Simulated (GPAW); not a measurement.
## CsSnBr3: what the settings do to the optical spectrum

How far do the settings move the optical read-outs of CsSnBr3?

Main program and level: GPAW 26.7.0; DFT, PBE, plane-wave PAW (GPAW data sets), scalar-relativistic, RPA, optical limit.

## 1. The structure

Symmetry: Pm-3m, No. 221, cubic system. The conventional cell has a = 5.839 Å, b = 5.839 Å, c = 5.839 Å, α = 90.00°, β = 90.00°, γ = 90.00°. Cs has 12 Br at 4.13 Å nearest. Sn has 6 Br at 2.92 Å nearest. Nearest to Br lie 2 Sn at 2.92 Å and 4 Cs at 4.13 Å. Farther neighbours and most contacts between anions are not listed.

Structure file:

```cif
data_structure
_symmetry_space_group_name_H-M 'P 1'
_symmetry_Int_Tables_number 1
_cell_length_a 5.8390
_cell_length_b 5.8390
_cell_length_c 5.8390
_cell_angle_alpha 90.000
_cell_angle_beta 90.000
_cell_angle_gamma 90.000
_cell_volume 199.07
loop_
_atom_site_label
_atom_site_type_symbol
_atom_site_fract_x
_atom_site_fract_y
_atom_site_fract_z
_atom_site_occupancy
Cs1 Cs 0.00000 0.00000 0.00000 1
Sn2 Sn 0.50000 0.50000 0.50000 1
Br3 Br 0.00000 0.50000 0.50000 1
Br4 Br 0.50000 0.50000 0.00000 1
Br5 Br 0.50000 0.00000 0.50000 1
```

## 2. Ground state

First the ground state: is it a metal or has it a gap?

This step: DFT, PBE, plane-wave PAW (GPAW data sets), scalar-relativistic, ground state (GPAW 26.7.0).

Contents of gs.py:

```python
from ase import Atoms
from ase.dft.bandgap import bandgap
from gpaw import GPAW, PW, FermiDirac

atoms = Atoms(['Cs', 'Sn', 'Br', 'Br', 'Br'],
              cell=[[5.839005610000, 0.000000000000, 0.000000000000],
                    [0.000000000000, 5.839005610000, 0.000000000000],
                    [0.000000000000, 0.000000000000, 5.839005610000]],
              scaled_positions=[[0.000000000000, 0.000000000000, 0.000000000000],
                                [0.500000000000, 0.500000000000, 0.500000000000],
                                [0.000000000000, 0.500000000000, 0.500000000000],
                                [0.500000000000, 0.500000000000, 0.000000000000],
                                [0.500000000000, 0.000000000000, 0.500000000000]],
              pbc=[True, True, True])
atoms.calc = GPAW(mode=PW(400), xc='PBE', kpts={'size': (4, 4, 4), 'gamma': True},
                  occupations=FermiDirac(0.05), maxiter=150, txt='gs.txt')
print('energy (eV)', atoms.get_potential_energy())
print('Fermi level (eV)', atoms.calc.get_fermi_level())
print('valence electrons', atoms.calc.get_number_of_electrons())
print('gap (eV)', bandgap(atoms.calc, output=None)[0])
print('direct gap (eV)', bandgap(atoms.calc, direct=True, output=None)[0])
atoms.calc.write('gs.gpw')
```

Command:

```bash
$ OMP_NUM_THREADS=1 python gs.py
```

Numbers of over 12 decimals in the logs are rounded to 6 here.

Log:

```text
__  _  _
 | _ |_)|_||  |
 |__||  | ||/\| - 26.7.0

Versions:
  Python: 3.12.14
  ASE:    3.29.0
  Numpy:  2.5.5
  Scipy:  1.18.1
  Libxc:  7.0.0

Input parameters:
  mode=PW(ecut=400.0),
  kpts=MonkhorstPack(size=(4, 4, 4), gamma=True),
  maxiter=150,
  occupations=Occupations(name='fermi-dirac', width=0.05, fixmagmom=False),
  xc=XC(name='PBE')

Diagonalizing LCAO Hamiltonian
Converting LCAO to pw mode
[...]
|         14 |        -1.880 |     2.000 |
|         15 |        -1.880 |     2.000 |
[...]
|         24 |         8.260 |     0.000 |
|         25 |         8.260 |     0.000 |

Gap: 0.485 eV
Transition (v -> c):
  (s=0, k=9, n=21, [0.50, 0.50, 0.50]) -> (s=0, k=9, n=22, [0.50, 0.50, 0.50])
No difference between direct/indirect transitions

--- standard output ---
energy (eV) -15.762593
Fermi level (eV) 3.571610
valence electrons 44.0
gap (eV) 0.484754
direct gap (eV) 0.484754
[key lines of the parts left out:]
Converged in 8 steps
Free energy:     -15.762719
dipole moment: (-56.054736, -56.054736, -56.054736)  # |e|*Ang
```

It took 12 s on 1 thread of Arm Neoverse V2, shared host; peak memory 0.18 GiB.

Numbers from this step:

* energy: -15.76 eV
* Fermi energy: 3.572 eV
* gap on the k-mesh: 0.4848 eV
* direct gap on the mesh: 0.4848 eV
* electrons: 44

There is a gap, 0.48 eV on this mesh (points off the mesh can give less), so no carriers' term is needed.

## 3. Bands for the response

At the fixed density, many empty bands are solved on the mesh of the response, since the spectrum sums over them.

This step: DFT, PBE, plane-wave PAW (GPAW data sets), scalar-relativistic, bands at fixed density (GPAW 26.7.0).

Contents of nscf.py:

```python
from ase.dft.bandgap import bandgap
from gpaw import GPAW, FermiDirac

calc = GPAW('gs.gpw').fixed_density(kpts={'size': (6, 6, 6), 'gamma': True}, nbands=91, convergence={'bands': 85},
                                    occupations=FermiDirac(0.001), txt='nscf.txt')
print('gap (eV)', bandgap(calc, output=None)[0])
print('direct gap (eV)', bandgap(calc, direct=True, output=None)[0])
print('top band over the Fermi level (eV)', min(calc.get_eigenvalues(kpt=k)[84] for k in range(len(calc.get_ibz_k_points()))) - calc.get_fermi_level())
calc.write('full.gpw', mode='all')
```

Command:

```bash
$ OMP_NUM_THREADS=1 python nscf.py
```

Log:

```text
Diagonalizing LCAO Hamiltonian
Converting LCAO to pw mode
convergence criteria:
- Maximum integral of absolute [eigenst]ate change: 4e-08 eV^2 / valence electron
maximum number of iterations: 150

SCF iterations
|iter     |      energy | eigst |  dens |
|iter:   1||             | +3.52 |       |
|iter:   2||             | +2.32 |       |
|iter:   3||             | +1.42 |       |
[...]
|iter:  18||             | -7.13 |       |
|iter:  19||             | -7.35 |       |
|iter:  20||             | -7.55c|       |
SCF steps: 20
  __  _  _
 | _ |_)|_||  |
 |__||  | ||/\| - 26.7.0

Versions:
  Python: 3.12.14
  ASE:    3.29.0
  Numpy:  2.5.5
  Scipy:  1.18.1
  Libxc:  7.0.0

Input parameters:
  mode=PW(ecut=400.0),
  convergence={'bands': 85},
  gpts=array([27, 27, 27]),
  kpts=MonkhorstPack(size=(6, 6, 6), gamma=True),
  maxiter=150,
  nbands=91,
  occupations=Occupations(name='fermi-dirac', width=0.001, fixmagmom=False),
  parallel={},
  xc=XC(name='PBE')

--- standard output ---
gap (eV) 0.484754
direct gap (eV) 0.484754
top band over the Fermi level (eV) 22.299189
```

Elapsed: 3.1 min, on 1 thread; peak memory 0.31 GiB.

## 4. Dielectric function, RPA

Transitions between filled and empty bands, summed over the zone, give the optical response, so mesh, band count and broadening shape it.

The induced potential is part of this response.

This step: DFT, PBE, plane-wave PAW (GPAW data sets), scalar-relativistic, RPA, optical limit (GPAW 26.7.0).

Contents of df.py:

```python
from gpaw.response.df import DielectricFunction

df = DielectricFunction('full.gpw', frequencies={'type': 'nonlinear', 'domega0': 0.03, 'omega2': 8},
                        ecut=50,
                        eta=0.1,
                        nbands=85,
                        txt='df.txt')
for direction in ['x']:
    df.get_dielectric_function(xc='RPA', direction=direction, filename=f'df_{direction}.csv')
```

Command:

```bash
$ OMP_NUM_THREADS=1 python df.py
```

Log:

```text
Using integrator: PointIntegrator
NonLinearFrequencyDescriptor(from 0.000 to 46.548 eV, 456 points)
Nonperiodic BCs:  [False False False]
Using integrator: PointIntegrator
NonLinearFrequencyDescriptor(from 0.000 to 46.548 eV, 456 points)
Nonperiodic BCs:  [False False False]

Calculating chi0 body with:
    Ground state adapter containing:
    Number of spins: 1
    Number of kpoints: 216
    Number of irreducible kpoints: 20
    Number of completely occupied states: 22
    Number of partially occupied states: 22

    Linear response parametrization:
    q_c: [0.0, 0.0, 0.0]
[...]
Calculating chi0 optical extensions with:
    Ground state adapter containing:
    Number of spins: 1
    Number of kpoints: 216
    Number of irreducible kpoints: 20
    Number of completely occupied states: 22
    Number of partially occupied states: 22

    Linear response parametrization:
    Number of frequency points: 456
    Planewave cutoff: 50.0
    Number of bands: 85
    Number of planewaves: 171
    Broadening (eta): 0.1
Integrating chi0 head and wings.

Symmetries of q_c:
    Direct symmetries (Uq -> q): 48
    Indirect symmetries (TUq -> q): 0
In total 48 allowed symmetries.

20 groups of equivalent kpoints. 90.740741% reduction.

Integral kind: spectral function wings
```

Wall time 30 s (1 thread); peak memory 0.91 GiB.

Read-outs, printed or worked out from the files:

| Item | Value |
| --- | --- |
| electronic dielectric constant ε∞, mean over x, y and z (by symmetry where fewer were run) | 11.90 |

The Im ε, E ∥ x has structure finer than the step of the table below, so its rows give means over 0.5 eV, whole bins alone (the curve runs from 0 to 19.9 eV). Peaks (eV: height): 0.49: 11.7, 1.25: 8.61, 1.84: 9.52, 2.43: 8.59, 3.26: 5.14, 4.52: 3.42.

Sum at mesh points, not converged in k; values under the direct gap are tails of Lorentzian lines. The Im ε, E ∥ x by photon energy; means over each step:

photon energy (eV), Im ε, E ∥ x and a bar:
```
      0.5        5.8 #############################
      1.0        3.3 ################
      1.5        3.9 ###################
      2.0        5.9 ##############################
      2.5        5.9 ##############################
      3.0        3.7 ##################
      3.5        2.9 ##############
      4.0        2.9 #############
      4.5        3.3 ################
      5.0        2.2 ##########
      5.5        1.7 #######
      6.0        2.0 ########
      6.5        1.8 #######
      7.0        2.0 #########
      7.5        2.3 ##########
      8.0        2.0 ########
      8.5        1.6 #######
      9.0        1.3 #####
      9.5        1.6 ######
     10.0        1.8 ########
     10.5        1.7 #######
     11.0        1.2 ####
     11.5        1.2 ####
     12.0        1.2 ####
     12.5        1.2 ####
     13.0        1.1 ###
     13.5        1.1 ####
     14.0        1.1 ####
     14.5        1.1 ####
     15.0        1.2 ####
     15.5        1.1 ###
     16.0        0.8 ##
     16.5        0.9 ##
     17.0        0.8 ##
     17.5        0.8 ##
     18.0        0.7 #
     18.5        0.6 #
     19.0        0.5 
     19.5        0.5
```

## 5. Broadening, 0.3 eV

Only the lines' width or shape changes, not the transitions.

Edit df.py of step 4 so:

```diff
@@ -4,3 +4,3 @@
                         ecut=50,
-                        eta=0.1,
+                        eta=0.3,
                         nbands=85,
```

Command:

```bash
$ OMP_NUM_THREADS=1 python df.py
```

Log:

```text
Using integrator: PointIntegrator
NonLinearFrequencyDescriptor(from 0.000 to 46.548 eV, 456 points)
Nonperiodic BCs:  [False False False]
Using integrator: PointIntegrator
NonLinearFrequencyDescriptor(from 0.000 to 46.548 eV, 456 points)
Nonperiodic BCs:  [False False False]

Calculating chi0 body with:
    Ground state adapter containing:
    Number of spins: 1
    Number of kpoints: 216
    Number of irreducible kpoints: 20
    Number of completely occupied states: 22
    Number of partially occupied states: 22

    Linear response parametrization:
    q_c: [0.0, 0.0, 0.0]
[...]
Calculating chi0 optical extensions with:
    Ground state adapter containing:
    Number of spins: 1
    Number of kpoints: 216
    Number of irreducible kpoints: 20
    Number of completely occupied states: 22
    Number of partially occupied states: 22

    Linear response parametrization:
    Number of frequency points: 456
    Planewave cutoff: 50.0
    Number of bands: 85
    Number of planewaves: 171
    Broadening (eta): 0.3
Integrating chi0 head and wings.

Symmetries of q_c:
    Direct symmetries (Uq -> q): 48
    Indirect symmetries (TUq -> q): 0
In total 48 allowed symmetries.

20 groups of equivalent kpoints. 90.740741% reduction.

Integral kind: spectral function wings
```

It took 30 s on 1 thread; peak memory 0.91 GiB.

Numbers from this step:

```
electronic dielectric constant ε∞, mean over x, y and z (by symmetry where fewer were run) : 10.62
```

The Im ε has structure finer than the step of the table below, so its rows give means over 0.5 eV, whole bins alone (the curve runs from 0 to 19.9 eV). Peaks (eV: height): base run 0.49: 11.7, 1.25: 8.61, 1.84: 9.52, 2.43: 8.59, 3.26: 5.14, 4.52: 3.42; broadening, 0.3 eV 0.52: 4.18, 1.88: 5.35.

The runs together. Im ε against photon energy; means over each step:

| photon energy (eV) | base run | broadening, 0.3 eV |
| --- | --- | --- |
| 0.5 | 5.81 | 3.54 |
| 1.0 | 3.31 | 3.38 |
| 1.5 | 3.93 | 4.18 |
| 2.0 | 5.94 | 4.95 |
| 2.5 | 5.88 | 4.72 |
| 3.0 | 3.70 | 3.76 |
| 3.5 | 2.95 | 3.11 |
| 4.0 | 2.91 | 2.84 |
| 4.5 | 3.29 | 2.91 |
| 5.0 | 2.20 | 2.27 |
| 5.5 | 1.68 | 1.84 |
| 6.0 | 1.97 | 1.92 |
| 6.5 | 1.81 | 1.86 |
| 7.0 | 2.05 | 2.00 |
| 7.5 | 2.33 | 2.15 |
| 8.0 | 1.98 | 1.91 |
| 8.5 | 1.65 | 1.66 |
| 9.0 | 1.35 | 1.46 |
| 9.5 | 1.59 | 1.56 |
| 10.0 | 1.84 | 1.71 |
| 10.5 | 1.66 | 1.58 |
| 11.0 | 1.19 | 1.27 |
| 11.5 | 1.15 | 1.19 |
| 12.0 | 1.25 | 1.22 |
| 12.5 | 1.21 | 1.19 |
| 13.0 | 1.09 | 1.12 |
| 13.5 | 1.12 | 1.11 |
| 14.0 | 1.11 | 1.11 |
| 14.5 | 1.14 | 1.13 |
| 15.0 | 1.22 | 1.14 |
| 15.5 | 1.05 | 1.03 |
| 16.0 | 0.842 | 0.890 |
| 16.5 | 0.910 | 0.880 |
| 17.0 | 0.822 | 0.827 |
| 17.5 | 0.814 | 0.784 |
| 18.0 | 0.701 | 0.697 |
| 18.5 | 0.575 | 0.589 |
| 19.0 | 0.456 | 0.504 |
| 19.5 | 0.488 | 0.496 |

ε∞ goes from 11.9 to 10.6, at about the same cost with the bands' step included (this step alone took 30 s, against 30 s).

## 6. Local-field cutoff, 15 eV

The size of the dielectric matrix is changed.

Edit df.py of step 5 so:

```diff
@@ -3,4 +3,4 @@
 df = DielectricFunction('full.gpw', frequencies={'type': 'nonlinear', 'domega0': 0.03, 'omega2': 8},
-                        ecut=50,
-                        eta=0.3,
+                        ecut=15,
+                        eta=0.1,
                         nbands=85,
```

Command:

```bash
$ OMP_NUM_THREADS=1 python df.py
```

Log:

```text
Using integrator: PointIntegrator
NonLinearFrequencyDescriptor(from 0.000 to 46.548 eV, 456 points)
Nonperiodic BCs:  [False False False]
Using integrator: PointIntegrator
NonLinearFrequencyDescriptor(from 0.000 to 46.548 eV, 456 points)
Nonperiodic BCs:  [False False False]

Calculating chi0 body with:
    Ground state adapter containing:
    Number of spins: 1
    Number of kpoints: 216
    Number of irreducible kpoints: 20
    Number of completely occupied states: 22
    Number of partially occupied states: 22

    Linear response parametrization:
    q_c: [0.0, 0.0, 0.0]
[...]
Calculating chi0 optical extensions with:
    Ground state adapter containing:
    Number of spins: 1
    Number of kpoints: 216
    Number of irreducible kpoints: 20
    Number of completely occupied states: 22
    Number of partially occupied states: 22

    Linear response parametrization:
    Number of frequency points: 456
    Planewave cutoff: 15.0
    Number of bands: 85
    Number of planewaves: 27
    Broadening (eta): 0.1
Integrating chi0 head and wings.

Symmetries of q_c:
    Direct symmetries (Uq -> q): 48
    Indirect symmetries (TUq -> q): 0
In total 48 allowed symmetries.

20 groups of equivalent kpoints. 90.740741% reduction.

Integral kind: spectral function wings
```

The job ended after 22 s (1 thread; peak memory 0.32 GiB).

Numbers from this step:

| Item | Value |
| --- | --- |
| electronic dielectric constant ε∞, mean over x, y and z (by symmetry where fewer were run) | 12.66 |

The local-field cutoff is low, so local fields may not be converged.

The Im ε has structure finer than the step of the table below, so its rows give means over 1 eV, whole bins alone (the curve runs from 0 to 19.9 eV). Peaks (eV: height): base run 0.5: 11.7, 1.2: 8.61, 1.8: 9.52, 2.4: 8.59, 3.3: 5.14, 4.5: 3.42; local-field cutoff, 15 eV 0.5: 12.3, 1.2: 9.37, 1.8: 10.6, 2.4: 9.48, 3.2: 5.57, 4.5: 3.50, 7.2: 3.10.

The runs together. Table of Im ε by photon energy; means over each step:

| photon energy (eV) | base run | local-field cutoff, 15 eV |
| --- | --- | --- |
| 1 | 4.10 | 4.42 |
| 2 | 5.44 | 6.06 |
| 3 | 4.12 | 4.36 |
| 4 | 2.80 | 2.91 |
| 5 | 2.34 | 2.31 |
| 6 | 1.92 | 1.93 |
| 7 | 2.07 | 2.22 |
| 8 | 1.96 | 2.17 |
| 9 | 1.43 | 1.80 |
| 10 | 1.81 | 2.23 |
| 11 | 1.24 | 1.36 |
| 12 | 1.22 | 1.33 |
| 13 | 1.13 | 1.10 |
| 14 | 1.13 | 1.32 |
| 15 | 1.17 | 1.28 |
| 16 | 0.889 | 0.932 |
| 17 | 0.847 | 0.910 |
| 18 | 0.706 | 0.723 |
| 19 | 0.482 | 0.537 |

ε∞ goes from 11.9 to 12.7, at about the same cost with the bands' step included (this step alone took 22 s, against 30 s).

## 7. One more variant

In this try the input is made faulty on purpose, to show what that does.

This step: DFT, PBE, plane-wave PAW (GPAW data sets), scalar-relativistic, linear-response TDDFT with the alda2 kernel, optical limit (GPAW 26.7.0).

Contents of df.py:

```python
from gpaw.response.df import DielectricFunction

df = DielectricFunction('full.gpw', frequencies={'type': 'nonlinear', 'domega0': 0.03, 'omega2': 8},
                        ecut=50,
                        eta=0.1,
                        nbands=85,
                        txt='df.txt')
for direction in ['x']:
    df.get_dielectric_function(xc='ALDA2', direction=direction, filename=f'df_{direction}.csv')
```

Command:

```bash
$ OMP_NUM_THREADS=1 python df.py
```

Log:

```text
Using integrator: PointIntegrator
NonLinearFrequencyDescriptor(from 0.000 to 46.548 eV, 456 points)
Nonperiodic BCs:  [False False False]
Using integrator: PointIntegrator
NonLinearFrequencyDescriptor(from 0.000 to 46.548 eV, 456 points)
Nonperiodic BCs:  [False False False]

Calculating chi0 body with:
    Ground state adapter containing:
    Number of spins: 1
    Number of kpoints: 216
    Number of irreducible kpoints: 20
    Number of completely occupied states: 22
    Number of partially occupied states: 22

    Linear response parametrization:
    q_c: [0.0, 0.0, 0.0]
    Number of frequency points: 456
    Planewave cutoff: 50.0
    Number of bands: 85
    Number of planewaves: 171
    Broadening (eta): 0.1

Integrating chi0 body.

Symmetries of q_c:
    Direct symmetries (Uq -> q): 48
    Indirect symmetries (TUq -> q): 0
In total 48 allowed symmetries.

20 groups of equivalent kpoints. 90.740741% reduction.

Integral kind: spectral function

Calculating chi0 optical extensions with:
    Ground state adapter containing:
    Number of spins: 1
    Number of kpoints: 216
    Number of irreducible kpoints: 20
    Number of completely occupied states: 22
    Number of partially occupied states: 22

    Linear response parametrization:
    Number of frequency points: 456
    Planewave cutoff: 50.0
    Number of bands: 85
    Number of planewaves: 171
    Broadening (eta): 0.1
Integrating chi0 head and wings.

Symmetries of q_c:
    Direct symmetries (Uq -> q): 48
    Indirect symmetries (TUq -> q): 0
In total 48 allowed symmetries.

20 groups of equivalent kpoints. 90.740741% reduction.

Integral kind: spectral function wings

--- standard output ---
[traceback left out]
AssertionError
```

Wall time 27 s (1 thread); peak memory 0.86 GiB.

The run ended with an error.

The fault put into the input: a kernel that the program lacks.

The cure is a kernel that the program knows, such as RPA or ALDA.

[end of part 1 of 2]

[Machine, clock and banner lines and Python warnings are left out of the logs.]

[Logs are printed without paths, hosts, clocks, repeated set-up lines and the standing remarks that a program may print on its own settings, such as how far it seeks lower states.]

[Hosts, paths, dates, database ids (printed as entryN), source tags and the programs' standing remarks are cut or masked in the printed files.]
